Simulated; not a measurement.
# How high a cutoff does the level of V_F in CaF2 (Fm-3m) need?

Question: how much does the plane-wave cutoff change the (0/−1) level of V_F in CaF2 (Fm-3m), and what does each choice cost? Model: a cell of 48 host atoms with 1 F taken out.

Method: plane-wave PAW DFT; relaxations with PBE, then single points with PBE, on supercells at fixed charge in a uniform background.

### Step 1. Set-up

The cell holds 47 atoms: 16 Ca and 31 F. Cell: a = 9.547 Å, b = 9.547 Å, c = 9.547 Å, α = 109.5°, β = 109.5°, γ = 109.5°. It derives from CaF2 (space group Fm-3m). Nearest the centre at fractional (0.500, 0.250, 0.500): Ca15 at 2.39 Å, Ca9 at 2.39 Å, Ca6 at 2.39 Å, Ca10 at 2.39 Å, F42 at 2.76 Å, F40 at 2.76 Å, F37 at 2.76 Å, F36 at 2.76 Å. The cell carries charge −1.

Screening for the image-charge correction: ε∞ = 2.29, ε0 = 9.61, from a response run on this crystal (DFPT, PBEsol) at that run's own cell.

The cell's shortest repeat is 9.5 Å.

### Step 2. Relaxing both charge states, PBE

The study needs fixed structures, so each charge is relaxed once, at the zone centre alone, from small random displacements that break the symmetry of the site.

Input file qm1.relax/input.yaml:

```yaml
crystal:
  lattice:
    - [-5.51182421, 5.51182421, 5.51182421]
    - [5.51182421, -5.51182421, 5.51182421]
    - [5.51182421, 5.51182421, -5.51182421]
  atoms:
    - { symbol: Ca, position: [0.0, 0.0, 0.0] }
    - { symbol: Ca, position: [0.0, 0.25, 0.75] }
    - { symbol: Ca, position: [0.0, 0.5, 0.5] }
    - { symbol: Ca, position: [0.0, 0.75, 0.25] }
    - { symbol: Ca, position: [0.25, 0.0, 0.75] }
    - { symbol: Ca, position: [0.25, 0.25, 0.5] }
    - { symbol: Ca, position: [0.25, 0.5, 0.25] }
    - { symbol: Ca, position: [0.25, 0.75, 0.0] }
    - { symbol: Ca, position: [0.5, 0.0, 0.5] }
    - { symbol: Ca, position: [0.5, 0.25, 0.25] }
    - { symbol: Ca, position: [0.5, 0.5, 0.0] }
    - { symbol: Ca, position: [0.5, 0.75, 0.75] }
    - { symbol: Ca, position: [0.75, 0.0, 0.25] }
    - { symbol: Ca, position: [0.75, 0.25, 0.0] }
    - { symbol: Ca, position: [0.75, 0.5, 0.75] }
    - { symbol: Ca, position: [0.75, 0.75, 0.5] }
    - { symbol: F, position: [0.0, 0.0, 0.25] }
    - { symbol: F, position: [0.0, 0.25, 0.0] }
    - { symbol: F, position: [0.0, 0.5, 0.75] }
    - { symbol: F, position: [0.0, 0.75, 0.5] }
    - { symbol: F, position: [0.25, 0.0, 0.0] }
    - { symbol: F, position: [0.25, 0.25, 0.75] }
    - { symbol: F, position: [0.25, 0.5, 0.5] }
    - { symbol: F, position: [0.25, 0.75, 0.25] }
    - { symbol: F, position: [0.5, 0.0, 0.75] }
    - { symbol: F, position: [0.5, 0.25, 0.5] }
    - { symbol: F, position: [0.5, 0.5, 0.25] }
    - { symbol: F, position: [0.5, 0.75, 0.0] }
    - { symbol: F, position: [0.75, 0.0, 0.5] }
    - { symbol: F, position: [0.75, 0.25, 0.25] }
    - { symbol: F, position: [0.75, 0.5, 0.0] }
    - { symbol: F, position: [0.75, 0.75, 0.75] }
    - { symbol: F, position: [0.0, 0.0, 0.75] }
    - { symbol: F, position: [0.0, 0.25, 0.5] }
    - { symbol: F, position: [0.0, 0.5, 0.25] }
    - { symbol: F, position: [0.0, 0.75, 0.0] }
    - { symbol: F, position: [0.25, 0.0, 0.5] }
    - { symbol: F, position: [0.25, 0.25, 0.25] }
    - { symbol: F, position: [0.25, 0.5, 0.0] }
    - { symbol: F, position: [0.25, 0.75, 0.75] }
    - { symbol: F, position: [0.5, 0.0, 0.25] }
    - { symbol: F, position: [0.5, 0.25, 0.0] }
    - { symbol: F, position: [0.5, 0.5, 0.75] }
    - { symbol: F, position: [0.5, 0.75, 0.5] }
    - { symbol: F, position: [0.75, 0.0, 0.0] }
    - { symbol: F, position: [0.75, 0.25, 0.75] }
    - { symbol: F, position: [0.75, 0.5, 0.5] }
    - { symbol: F, position: [0.75, 0.75, 0.25] }
  supercell: [1, 1, 1]
  defects: [{ vacancy: 25 }]
total_charge: -1
basis:
  ecutwfc: 420
  xc_grid: 2
hamiltonian:
  xc: pbe
  pseudopotentials: { kind: paw, paw: { folder: soft_1 } }
kpoints:
  mp_grid: { grid: [1, 1, 1] }
scf:
  occupations: { method: fixed }
  max_iter: 60
output:
  forces: true
  charged_corrections:
    epsilon: 2.29
    static_epsilon: 9.61
    defect_position: [0.5, 0.25, 0.5]
relax:
  f_tol: 0.02
  max_steps: 60
  random_displacement: { amplitude: 0.05, seed: 7657 }
checkpoint:
  write: "../qm1.relax.run"
  compress: false
  write_wavefunctions: true
  write_every: 100000
```

Launch:

```bash
$ dft run input.yaml --threads 8 --pin off --max-ram 17899MiB --backend cpu --events-out ev --progress --plain --runs-dir out
```

Numbers of over 12 decimals in the logs are rounded to 6 here.

What it wrote:

```text
[... repeated set-up lines and file paths are left out, and long positions are rounded to six places ...]
Engine: dft, x86_64-unknown-linux-gnu
Pseudopotentials: kind: paw
Pseudopotential: Ca, paw, valence charge 10, recommended cutoff 420 eV (normal), soft_1/Ca.paw
Pseudopotential: F, paw, valence charge 7, recommended cutoff 420 eV (normal), soft_1/F.paw
Functional definition: PBE
  parameter kappa = 0.804
  parameter beta = 0.066725
  exchange = pbe_x(kappa = kappa, mu = beta*pi^2/3)
  correlation = pbe_c(beta = beta)
Crystal: 47 atoms, lattice volume = 669.801 Å³
Basis set: ecut = 420 eV, 13067 PW (Γ), exchange–correlation on 128×128×128 points (8 copies of the dense FFT grid, shifted against one another)
Bands: 236, of which v1, the nominal top of the filled ones, is band 189 counted from 1 (188 counted from 0)
Symmetry: 1 space group operations
k-points: 1
Non-local potential: Ca, projectors of the file, l = 0: 3, l = 1: 2, l = 2: 2
Non-local potential: F, projectors of the file, l = 0: 2, l = 1: 2, l = 2: 1
PAW form: soft (Blöchl's): semilocal exchange-correlation on the pseudo side does not see the compensation charge
PAW one-centre angular grid: Ca, 110 points (default); XC on 64 Gauss nodes
PAW one-centre angular grid: F, 110 points (default); XC on 64 Gauss nodes
Initial density: superposition of atomic densities (chi_scale 0.1, normalization cell, long waves kept (reshape's long-wave potential 0.31 eV rms))
Initial wavefunctions: pseudopotential atomic-orbital guess
Functional: x = pbe(κ = 0.804, μ = 0.219515), c = pbe(β = 0.066725)
SCF iter   1: F=—  HF=-54270.453301 eV  |F-HF|=—  |Δ(HF+E_count)|=         —  Δρ=1.74e-1  dr2=2.05e2  ethr=3.10e-3  ⟨swp⟩=8.0  Hψ=1083  notcnv=0  defer=44
preconditioner: auto → Resta (q_TF=auto, 2.480 Å⁻¹)  ε∞=3.7  [insulator: Δε(μ)=1.404 eV  Ē_g=16.102 eV  n_scr=176 (ndim 8)  ℏωp=26.7 eV  f_vac=0.000  ε∞_Penn≈3.7]
SCF iter   2: F=—  HF=-54221.581039 eV  |F-HF|=—  |Δ(HF+E_count)|=    4.89e1  Δρ=7.10e-2  dr2=2.29e1  ethr=3.10e-3  ⟨swp⟩=7.0  Hψ=555  notcnv=0  defer=43
SCF iter   3: F=—  HF=-54216.457628 eV  |F-HF|=—  |Δ(HF+E_count)|=    5.12e0  Δρ=2.12e-2  dr2=5.02e0  ethr=3.10e-3  ⟨swp⟩=3.0  Hψ=411  notcnv=0  defer=43
SCF iter   4: F=—  HF=-54215.357564 eV  |F-HF|=—  |Δ(HF+E_count)|=    1.10e0  Δρ=6.46e-3  dr2=4.64e-1  ethr=1.33e-3  ⟨swp⟩=6.0  Hψ=454  notcnv=0  defer=44
SCF iter   5: F=—  HF=-54215.354553 eV  |F-HF|=—  |Δ(HF+E_count)|=   3.01e-3  Δρ=1.65e-3  dr2=2.75e-2  ethr=1.23e-4  ⟨swp⟩=4.0  Hψ=391  notcnv=0  defer=45
SCF iter   6: F=—  HF=-54215.382765 eV  |F-HF|=—  |Δ(HF+E_count)|=   2.82e-2  Δρ=1.03e-3  dr2=5.20e-3  ethr=7.26e-6  ⟨swp⟩=5.0  Hψ=374  notcnv=0  defer=45
SCF iter   7: F=—  HF=-54215.388403 eV  |F-HF|=—  |Δ(HF+E_count)|=   5.64e-3  Δρ=8.06e-4  dr2=2.65e-3  ethr=1.38e-6  ⟨swp⟩=3.0  Hψ=412  notcnv=0  defer=45
SCF iter   8: F=—  HF=-54215.388990 eV  |F-HF|=—  |Δ(HF+E_count)|=   5.87e-4  Δρ=2.87e-4  dr2=4.91e-4  ethr=7.01e-7  ⟨swp⟩=2.0  Hψ=289  notcnv=0  defer=45
SCF iter   9: F=—  HF=-54215.389243 eV  |F-HF|=—  |Δ(HF+E_count)|=   2.52e-4  Δρ=7.73e-5  dr2=3.46e-5  ethr=1.30e-7  ⟨swp⟩=2.0  Hψ=368  notcnv=0  defer=45
SCF iter  10: F=-54215.389275 eV  HF=-54215.389275 eV  |F-HF|=4.05e-7  |Δ(HF+E_count)|=   3.24e-5  Δρ=2.77e-5  dr2=3.27e-6  ethr=2.65e-9  ⟨swp⟩=6.0  Hψ=698  notcnv=0
SCF 1 converged in 10 iterations: F = -54215.389275 eV  dr2 = 3.27e-6
[...]
relax step   1: F+E_penalty+E_count = -54215.38927500 eV  Δ(F+E_penalty+E_count) = +0.000e0 eV  max|allowed force component| = 4.839e-1 eV/Å  Δτ_max = 0.0000 Å  (10 SCF iters, dr2 threshold 1.00e-5 eV, accepted)
[...]
relax step   2: F+E_penalty+E_count = -54215.69532480 eV  Δ(F+E_penalty+E_count) = -3.060e-1 eV  max|allowed force component| = 2.475e-1 eV/Å  Δτ_max = 0.1027 Å  (6 SCF iters, dr2 threshold 1.46e-5 eV, accepted)
[...]
relax step   4: F+E_penalty+E_count = -54215.79530608 eV  Δ(F+E_penalty+E_count) = -1.148e-3 eV  max|allowed force component| = 1.925e-3 eV/Å  Δτ_max = 0.0076 Å  (6 SCF iters, accepted)
NSCF: frozen V_eff on 1 k-points
[...]
SCF converged after 6 iterations
Free energy (F): -54215.795306 eV
Harris-Foulkes:  -54215.795306 eV  (|F-HF|=9.41e-9)
Internal energy: -54215.795306 eV  (E = F + TS)
E sigma→0 (E₀):  -54215.795306 eV
Fermi energy:    8.852508 eV
--- Per-component energies (eV) ---
  E_band       = -3105.555038
  E_kinetic    = 10232.762993
  E_local      = -29137.681228  (includes V_loc(G=0)·N_el)
  E_nonlocal   = 4142.150655
  E_hartree    = 10362.273061
  E_xc         = -4471.367304
  E_vxc        = -5650.736162  (∫ρ·V_xc dr)
  E_paw        = -20201.246576  (= ΣΔE_a)
  E_vpaw       = -3416.628295  (= ΣTr[D̂ρ^β])
  E_aug_tail   = 0.021655  (compensation charges beyond the density's cutoff)
  E_ewald      = -25142.708562
  E_smearing   = -0.000000  (= −TS)
  E_closure    = -0.000000  (closes the sum)
  E_deformation_potential = -14.537365  (in the stress; not in F)
  Σ components = -54215.795306   (vs F -54215.795306, Δ=0.00e0)
--- Forces (eV/Å), atoms counted from 1 ---
  atom   1  Ca    -0.00055042    -0.00070957    -0.00057350
  atom   2  Ca     0.00062788     0.00006979     0.00068858
  [... 3 atoms left out ...]
  atom   6  Ca    -0.00054966     0.00084550     0.00183786
  [... 2 atoms left out ...]
  atom   9  Ca     0.00177812     0.00022919    -0.00021144
  atom  10  Ca     0.00134825    -0.00045534     0.00118423
  [... 4 atoms left out ...]
  atom  15  Ca    -0.00029877    -0.00146477    -0.00169705
  [... 20 atoms left out ...]
  atom  36  F     -0.00166331    -0.00097305    -0.00018205
  atom  37  F     -0.00137740     0.00112052    -0.00192560
  [... 2 atoms left out ...]
  atom  40  F      0.00027641    -0.00008163    -0.00163865
  [... 1 atom left out ...]
  atom  42  F      0.00168393     0.00028961     0.00019398
  [... 2 atoms left out ...]
  atom  45  F     -0.00159327     0.00010363     0.00070249
  atom  46  F     -0.00013655     0.00082129     0.00070162
  [... 1 atom left out ...]
  max |Σ_I F_I| component: 1.88e-5 eV/Å
--- Charged-cell corrections in eV (Makov–Payne, q = -1.000 e, ε = 9.610) ---
  F (periodic)     = -54215.795306  (uncorrected; the corrections below are reported, never added to it)
  E_corr1          = +0.247334  (monopole, q²α_M/2εL)
  F Makov-Payne    = -54215.547973  (F + E_corr1; no measured alignment; for a localised charge, not one spread in a band: unchecked)
  no potential alignment in this run, which stands beside a crystal: run the host's input off dft write-host-input, and read the two finished runs by dft place-levels (neither reads a slab, a wire or a sheet, whose cell leaves a vacuum)
--- Band table (eV) ---
  k-point 0: bands = ["-33.2721", "-33.2510", "-33.2506", "-33.2504", [... 228 left out ...] "12.6954", "12.8844", "12.8844", "12.8845"]
--- Relaxed structure (4 steps of the walk, 4 accepted, 0 SCFs on fresh bases) ---
  F+E_penalty+E_count = -54215.79530608 eV   max|allowed force component| = 1.925e-3 eV/Å
  atoms:
    - { symbol: Ca, position: [0.001630, 0.000198, 0.001171] }
    - { symbol: Ca, position: [-3.655726776385926e-5, 0.250247, 0.749398] }
    [... 3 atoms left out ...]
    - { symbol: Ca, position: [0.255880, 0.250267, 0.500330] }
    [... 2 atoms left out ...]
    - { symbol: Ca, position: [0.500806, 0.005397, 0.500327] }
    - { symbol: Ca, position: [0.500795, 0.250256, 0.255451] }
    [... 4 atoms left out ...]
    - { symbol: Ca, position: [0.745728, 0.495179, 0.745250] }
    [... 20 atoms left out ...]
    - { symbol: F, position: [0.245902, -0.004514, 0.500410] }
    - { symbol: F, position: [0.245981, 0.250427, 0.245516] }
    [... 2 atoms left out ...]
    - { symbol: F, position: [0.500847, -0.004591, 0.245378] }
    [... 1 atom left out ...]
    - { symbol: F, position: [0.500744, 0.505025, 0.755073] }
    [... 2 atoms left out ...]
    - { symbol: F, position: [0.755634, 0.250309, 0.755261] }
    - { symbol: F, position: [0.755639, 0.505160, 0.500384] }
    [... 1 atom left out ...]
```

Elapsed: 7.2 s, on 8 threads of AMD EPYC 7B13 (Zen 3), shared host; peak memory 0.9 GiB; 45 s of CPU time.

The steps of the relaxation:

| step | energy less that of the first step (eV) | largest force component (eV/Å) |
| --- | --- | --- |
| 1 | 0.0000 | 0.4839 |
| 2 | -0.3060 | 0.2475 |
| 3 | -0.4049 | 0.0235 |
| 4 | -0.4060 | 0.0019 |

The atoms that moved most (Å, from the sites as typed, ahead of the random displacement, the mean shift of all atoms taken out):

| atom | dx | dy | dz | length |
| --- | --- | --- | --- | --- |
| F40 | -0.054 | 0.000 | 0.001 | 0.054 |
| F37 | 0.001 | -0.054 | 0.001 | 0.054 |
| F36 | 0.001 | 0.000 | -0.054 | 0.054 |
| F45 | 0.001 | 0.054 | 0.000 | 0.054 |
| F46 | 0.000 | 0.000 | 0.053 | 0.053 |
| F42 | 0.053 | 0.000 | 0.000 | 0.053 |
| Ca10 | 0.028 | 0.028 | -0.028 | 0.049 |
| Ca9 | 0.028 | -0.028 | 0.028 | 0.049 |

The atoms nearest to the centre after the run:

| atom | distance (Å) |
| --- | --- |
| Ca6 | 2.332 |
| Ca10 | 2.338 |
| Ca9 | 2.339 |
| Ca15 | 2.343 |
| F37 | 2.805 |
| F36 | 2.806 |
| F42 | 2.807 |
| F40 | 2.811 |
| F46 | 2.813 |
| F45 | 2.814 |

| charge | moment set (μB) | steps | largest displacement (Å) | time |
| --- | --- | --- | --- | --- |
| −1 | 0 | 4 | 0.05 | 7.2 s |
| 0 | 1 | 4 | 0.05 | 13 s |

The relaxation ends 8.6 meV an atom lower than the displaced start, with a largest force component of 0.0019 eV/Å.

(Continued in part 2 of 2.)

[Logs are printed without paths, hosts, clocks, repeated set-up lines and the standing remarks that a program may print on its own settings, such as how far it seeks lower states.]

[Hosts, paths, dates, database ids (printed as entryN), source tags and the programs' standing remarks are cut or masked in the printed files.]

[Where a table of states has a column of steps, it counts the stored structures, which are thinned; the runs took as many ionic steps or more.]

[For some hosts the program warned that the k-mesh of the response run may be too coarse for force constants and the static dielectric constant; such warnings are not shown here.]
